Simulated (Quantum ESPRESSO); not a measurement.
# Band extrema and thermoelectric coefficients of BaO2

Wanted: the gap, valleys, effective masses and constant-relaxation-time transport of BaO2.

Method: DFT LDA, scalar-relativistic, plane waves, GBRV ultrasoft pseudopotentials, in Quantum ESPRESSO 7.5.

### Step 1. Set-up

Symmetry: Cmmm, No. 65, orthorhombic system. The conventional cell has a = 3.875 Å, b = 7.921 Å, c = 3.664 Å, α = 90.00°, β = 90.00°, γ = 90.00°. Nearest to Ba lie 8 O at 2.77 Å. O has 1 O at 1.52 Å and 4 Ba at 2.77 Å nearest. Farther neighbours and most contacts between anions are not listed.

### Step 2. A first look on a coarse mesh

A cheap first run: it tells metal from semiconductor and sets the mesh and the occupations of what follows.

File probe.in:

```
 &control
    calculation='scf',
    prefix='x',
    outdir='./tmp',
    pseudo_dir='./pseudo',
    tprnfor=.true.,
    tstress=.true.,
    verbosity='high',
 /
 &system
    ibrav=0,
    nat=3,
    ntyp=2,
    ecutwfc=45.0,
    ecutrho=270.0,
    occupations='smearing',
    smearing='gaussian',
    degauss=0.01,
 /
 &electrons
    conv_thr=1.0d-07,
    mixing_beta=0.7,
    electron_maxstep=100,
 /
ATOMIC_SPECIES
 Ba    137.3270  Ba.upf
 O      15.9990  O.upf
CELL_PARAMETERS angstrom
     1.937700000   -3.960469000    0.000000000
     1.937700000    3.960469000    0.000000000
     0.000000000    0.000000000    3.663740000
ATOMIC_POSITIONS crystal
 Ba     0.000000000   0.000000000   0.000000000
 O      0.403853000   0.596147000   0.500000000
 O      0.596147000   0.403853000   0.500000000
K_POINTS automatic
 6 6 6 0 0 0
```

Command:

```console
$ OMP_NUM_THREADS=1 mpirun -n 4 pw.x -nk 4 -in probe.in > probe.out
```

The program printed:

```text
Program PWSCF v.7.5

     This program is part of the open-source Quantum ESPRESSO suite
     for quantum simulation of materials; please cite
         "P. Giannozzi et al., J. Phys.:Condens. Matter 21 395502 (2009);
         "P. Giannozzi et al., J. Phys.:Condens. Matter 29 465901 (2017);
         "P. Giannozzi et al., J. Chem. Phys. 152 154105 (2020);
     in publications or presentations arising from this work. More details at

     Message from routine setup:
     using ibrav=0 with symmetry is DISCOURAGED, use correct ibrav instead

     G-vector sticks info
     --------------------
     sticks:   dense  smooth     PW     G-vecs:    dense   smooth      PW
     Sum        1173     785    259                28433    15513    2903

     Using Slab Decomposition

     bravais-lattice index     =            0
     lattice parameter (alat)  =       8.3320  a.u.
     unit-cell volume          =     379.4761 (a.u.)^3
     number of atoms/cell      =            3
     number of atomic types    =            2
     number of electrons       =        22.00
     number of Kohn-Sham states=           15
     kinetic-energy cutoff     =      45.0000  Ry
     charge density cutoff     =     270.0000  Ry
     scf convergence threshold =      1.0E-07
     mixing beta               =       0.7000
     number of iterations used =            8  plain     mixing
     Exchange-correlation= SLA  PZ   NOGX NOGC
                           (   1   1   0   0   0   0   0)

     celldm(1)=   8.331956  celldm(2)=   0.000000  celldm(3)=   0.000000
     celldm(4)=   0.000000  celldm(5)=   0.000000  celldm(6)=   0.000000

     crystal axes: (cart. coord. in units of alat)
               a(1) = (   0.439479  -0.898253   0.000000 )
               a(2) = (   0.439479   0.898253   0.000000 )
               a(3) = (   0.000000   0.000000   0.830953 )

     reciprocal axes: (cart. coord. in units 2 pi/alat)
               b(1) = (  1.137710 -0.556636  0.000000 )
               b(2) = (  1.137710  0.556636 -0.000000 )
               b(3) = ( -0.000000  0.000000  1.203437 )

     PseudoPot. # 1 for Ba read from file:
     ./pseudo/Ba.upf
     Pseudo is Ultrasoft + core correction, Zval = 10.0
     Using radial grid of  907 points,  7 beta functions with:
                l(1) =   0
                l(2) =   0
                l(3) =   1
                l(4) =   1
                l(5) =   2
                l(6) =   2
                l(7) =   3
     Q(r) pseudized with  6 coefficients,  rinner =    1.700   1.700   1.700
                                                       1.700   1.700   1.700
                                                       1.700

     PseudoPot. # 2 for O  read from file:
     ./pseudo/O.upf
     Pseudo is Ultrasoft + core correction, Zval =  6.0
     Using radial grid of  737 points,  5 beta functions with:
                l(1) =   0
                l(2) =   0
                l(3) =   1
                l(4) =   1
                l(5) =   2
     Q(r) pseudized with  8 coefficients,  rinner =    0.900   0.900   0.900
                                                       0.900   0.900

     atomic species   valence    mass     pseudopotential
     Ba               10.00   137.32700     Ba( 1.00)
     O                 6.00    15.99900     O ( 1.00)

      8 Sym. Ops., with inversion, found

                                    s                        frac. trans.

      isym =  1     identity

 cryst.   s( 1) = (     1          0          0      )
                  (     0          1          0      )
                  (     0          0          1      )

 cart.    s( 1) = (  1.0000000  0.0000000  0.0000000 )
                  ( -0.0000000  1.0000000  0.0000000 )
                  (  0.0000000  0.0000000  1.0000000 )

      isym =  2     180 deg rotation - cart. axis [0,0,1]

 cryst.   s( 2) = (    -1          0          0      )
                  (     0         -1          0      )
                  (     0          0          1      )

 cart.    s( 2) = ( -1.0000000 -0.0000000  0.0000000 )
                  (  0.0000000 -1.0000000  0.0000000 )
                  (  0.0000000  0.0000000  1.0000000 )

      isym =  3     180 deg rotation - cart. axis [0,1,0]

 cryst.   s( 3) = (     0         -1          0      )
                  (    -1          0          0      )
                  (     0          0         -1      )

 cart.    s( 3) = ( -1.0000000  0.0000000  0.0000000 )
                  (  0.0000000  1.0000000  0.0000000 )
                  (  0.0000000  0.0000000 -1.0000000 )

      isym =  4     180 deg rotation - cart. axis [1,0,0]

 cryst.   s( 4) = (     0          1          0      )
                  (     1          0          0      )
                  (     0          0         -1      )

 cart.    s( 4) = (  1.0000000 -0.0000000  0.0000000 )
                  ( -0.0000000 -1.0000000  0.0000000 )
                  (  0.0000000  0.0000000 -1.0000000 )

      isym =  5     inversion

 cryst.   s( 5) = (    -1          0          0      )
[...]
cart.    s( 5) = ( -1.0000000 -0.0000000  0.0000000 )
[...]
isym =  6     inv. 180 deg rotation - cart. axis [0,0,1]

 cryst.   s( 6) = (     1          0          0      )
[...]
cart.    s( 6) = (  1.0000000  0.0000000  0.0000000 )
[...]
isym =  7     inv. 180 deg rotation - cart. axis [0,1,0]

 cryst.   s( 7) = (     0          1          0      )
                  (     1          0          0      )
                  (     0          0          1      )

 cart.    s( 7) = (  1.0000000 -0.0000000  0.0000000 )
                  ( -0.0000000 -1.0000000  0.0000000 )
                  (  0.0000000  0.0000000  1.0000000 )

      isym =  8     inv. 180 deg rotation - cart. axis [1,0,0]

 cryst.   s( 8) = (     0         -1          0      )
                  (    -1          0          0      )
                  (     0          0          1      )

 cart.    s( 8) = ( -1.0000000  0.0000000  0.0000000 )
                  (  0.0000000  1.0000000  0.0000000 )
                  (  0.0000000  0.0000000  1.0000000 )

   Cartesian axes

     site n.     atom                  positions (alat units)
         1        Ba     tau(   1) = (   0.0000000   0.0000000   0.0000000  )
         2        O      tau(   2) = (   0.4394793   0.1727286   0.4154766  )
         3        O      tau(   3) = (   0.4394793  -0.1727286   0.4154766  )

   Crystallographic axes

     site n.     atom                  positions (cryst. coord.)
[...]
k = 0.7585-0.0000 0.2006 (  1939 PWs)   bands (ev):

[...]
k = 0.7585-0.0000 0.4011 (  1937 PWs)   bands (ev):

[...]
k = 0.7585-0.0000-0.6017 (  1944 PWs)   bands (ev):

[...]
k =-0.1896-0.4639 0.0000 (  1932 PWs)   bands (ev):

[...]
k =-0.1896-0.4639 0.2006 (  1935 PWs)   bands (ev):

[...]
k =-0.1896-0.4639 0.4011 (  1936 PWs)   bands (ev):

[...]
k =-0.1896-0.4639-0.6017 (  1936 PWs)   bands (ev):

[...]
k =-0.0000-0.3711 0.0000 (  1938 PWs)   bands (ev):

[...]
occupation numbers
[...]
k =-0.0000-0.3711 0.2006 (  1934 PWs)   bands (ev):

[...]
occupation numbers
[...]
k =-0.0000-0.3711 0.4011 (  1929 PWs)   bands (ev):

[...]
occupation numbers
[...]
k =-0.0000-0.3711-0.6017 (  1954 PWs)   bands (ev):

[...]
occupation numbers
[...]
k =-1.1377 0.0000 0.0000 (  1952 PWs)   bands (ev):

   -19.4149 -12.9062  -7.6131  -4.3900  -4.1703  -4.0585   2.4280   3.7149
     3.7993   6.3084   6.7266   9.3991   9.8321  12.0258  14.3068

     occupation numbers
     1.0000   1.0000   1.0000   1.0000   1.0000   1.0000   1.0000   1.0000
     1.0000   1.0000   1.0000   0.0000   0.0000   0.0000   0.0000

          k =-1.1377 0.0000 0.2006 (  1928 PWs)   bands (ev):

   -19.3617 -12.9849  -7.5222  -4.2943  -4.2869  -4.1973   2.4421   3.3689
     3.4115   6.3023   6.7717   9.7942  10.1610  12.8046  13.6205

     occupation numbers
     1.0000   1.0000   1.0000   1.0000   1.0000   1.0000   1.0000   1.0000
     1.0000   1.0000   1.0000   0.0000   0.0000   0.0000   0.0000

          k =-1.1377 0.0000 0.4011 (  1944 PWs)   bands (ev):

   -19.2507 -13.1509  -7.3167  -4.5456  -4.4352  -4.0859   2.4680   2.7097
     2.7475   6.3313   6.8650   9.6230  11.8855  12.7601  14.3376

     occupation numbers
     1.0000   1.0000   1.0000   1.0000   1.0000   1.0000   1.0000   1.0000
     1.0000   1.0000   1.0000   0.0000   0.0000   0.0000   0.0000

          k =-1.1377 0.0000-0.6017 (  1932 PWs)   bands (ev):

   -19.1927 -13.2383  -7.1978  -4.6920  -4.5368  -3.9715   2.3897   2.4493
     2.4846   6.3700   6.9133   9.4780  12.5196  12.9509  14.7781

     occupation numbers
     1.0000   1.0000   1.0000   1.0000   1.0000   1.0000   1.0000   1.0000
     1.0000   1.0000   1.0000   0.0000   0.0000   0.0000   0.0000

     the Fermi energy is     8.0541 ev

!    total energy              =    -135.01757317 Ry
     estimated scf accuracy    <       0.00000003 Ry
     smearing contrib. (-TS)   =      -0.00000000 Ry
     internal energy E=F+TS    =    -135.01757317 Ry

     The total energy is F=E-TS. E is the sum of the following terms:
     one-electron contribution =     -33.79209540 Ry
     hartree contribution      =      29.02078952 Ry
     xc contribution           =     -41.99117932 Ry
     ewald contribution        =     -88.25508797 Ry

     convergence has been achieved in   8 iterations

     negative rho (up, down):  8.879E-02 0.000E+00

     Forces acting on atoms (cartesian axes, Ry/au):

     atom    1 type  1   force =     0.00000000    0.00000000    0.00000000
     atom    2 type  2   force =     0.00000000   -0.02763891    0.00000000
     atom    3 type  2   force =    -0.00000000    0.02763891    0.00000000
     The non-local contrib.  to forces
     atom    1 type  1   force =     0.00000000    0.00000000    0.00000000
     atom    2 type  2   force =     0.00000000   -1.28839957    0.00000000
     atom    3 type  2   force =    -0.00000000    1.28839957    0.00000000
     The ionic contribution  to forces
     atom    1 type  1   force =    -0.00000000   -0.00000000    0.00000000
     atom    2 type  2   force =     0.00000000    8.11048303    0.00000000
     atom    3 type  2   force =     0.00000000   -8.11048303    0.00000000
     The local contribution  to forces
     atom    1 type  1   force =     0.00000000   -0.00000000    0.00000000
     atom    2 type  2   force =     0.00000000   -6.85929426   -0.00000000
     atom    3 type  2   force =     0.00000000    6.85929426   -0.00000000
     The core correction contribution to forces
     atom    1 type  1   force =     0.00000000   -0.00000000   -0.00000000
     atom    2 type  2   force =     0.00000000    0.00947447   -0.00000000
     atom    3 type  2   force =     0.00000000   -0.00947447   -0.00000000
     The Hubbard contrib.    to forces
     atom    1 type  1   force =     0.00000000    0.00000000    0.00000000
     atom    2 type  2   force =     0.00000000    0.00000000    0.00000000
     atom    3 type  2   force =     0.00000000    0.00000000    0.00000000
     The SCF correction term to forces
     atom    1 type  1   force =     0.00000000    0.00000000   -0.00000000
     atom    2 type  2   force =    -0.00000000    0.00009742    0.00000000
     atom    3 type  2   force =    -0.00000000   -0.00009742    0.00000000

     Total force =     0.039087     Total SCF correction =     0.000138

     Computing stress (Cartesian axis) and pressure

     negative rho (up, down):  8.879E-02 0.000E+00
          total   stress  (Ry/bohr**3)                   (kbar)     P=      -68.45
  -0.00049428   0.00000000   0.00000000          -72.71        0.00        0.00
   0.00000000  -0.00043071   0.00000000            0.00      -63.36        0.00
   0.00000000   0.00000000  -0.00047087            0.00        0.00      -69.27

     kinetic stress (kbar)  11459.68      0.00      0.00
                               -0.00  10138.75      0.00
                                0.00      0.00  11405.58

     local   stress (kbar)  -4192.54     -0.00      0.00
                               -0.00   2777.85     -0.00
                                0.00     -0.00  -2726.71

     nonloc. stress (kbar)   1293.20     -0.00      0.00
                               -0.00   1213.93      0.00
                                0.00      0.00   1293.95

     hartree stress (kbar)   4650.69      0.00      0.00
                                0.00   2602.47      0.00
                                0.00      0.00   3996.84

     exc-cor stress (kbar)   5072.31      0.00      0.00
                                0.00   5072.31      0.00
                                0.00      0.00   5072.31

     corecor stress (kbar)  -8376.12      0.00      0.00
                                0.00  -8371.02     -0.00
                                0.00     -0.00  -8376.45

     ewald   stress (kbar)  -9979.92      0.00     -0.00
                                0.00 -13497.64     -0.00
                               -0.00     -0.00 -10734.80

     hubbard stress (kbar)      0.00      0.00      0.00
                                0.00      0.00      0.00
[...]
DFT-D   stress (kbar)      0.00      0.00      0.00
[...]
XDM     stress (kbar)      0.00      0.00      0.00
[...]
dft-nl  stress (kbar)      0.00      0.00      0.00
                                0.00      0.00      0.00
                                0.00      0.00      0.00

     TS-vdW  stress (kbar)      0.00      0.00      0.00
                                0.00      0.00      0.00
                                0.00      0.00      0.00

     MDB     stress (kbar)      0.00      0.00      0.00
                                0.00      0.00      0.00
                                0.00      0.00      0.00

     3D-RISM stress (kbar)      0.00      0.00      0.00
                                0.00      0.00      0.00
                                0.00      0.00      0.00

     Writing all to output data dir ./tmp/x.save/ :
     XML data file, charge density, pseudopotentials, collected wavefunctions

   JOB DONE.
```

Run time: 6.6 s. Hardware: 4 MPI ranks of Arm Neoverse V2, shared host; peak memory 0.11 GiB; 26 s of CPU time.

A gap read on the k-mesh alone can miss the band edges.

Numbers from this step:

| Item | Value |
| --- | --- |
| free energy | -1837.0077 eV |
| energy per atom | -612.3359 eV |
| volume per atom | 18.74 Å³ |
| pressure | -6.845 GPa |
| gap on the ground-state mesh | 2.276 eV |

Force by atom:

| atom | x (eV/Å) | y (eV/Å) | z (eV/Å) | size |
| --- | --- | --- | --- | --- |
| Ba1 | 0.000 | 0.000 | 0.000 | 0.000 |
| O2 | 0.000 | -0.711 | 0.000 | 0.711 |
| O3 | 0.000 | 0.711 | 0.000 | 0.711 |

The cell starts stretched (-6.8 GPa), and the mesh shows a gap of 2.28 eV.

[end of part 1 of 7]

[Launcher and loader lines and one remark on files are left out of these logs.]

[Logs are printed without paths, hosts, clocks, repeated set-up lines and the standing remarks that a program may print on its own settings, such as how far it seeks lower states.]

[Hosts, paths, dates, database ids (printed as entryN), source tags and the programs' standing remarks are cut or masked in the printed files.]
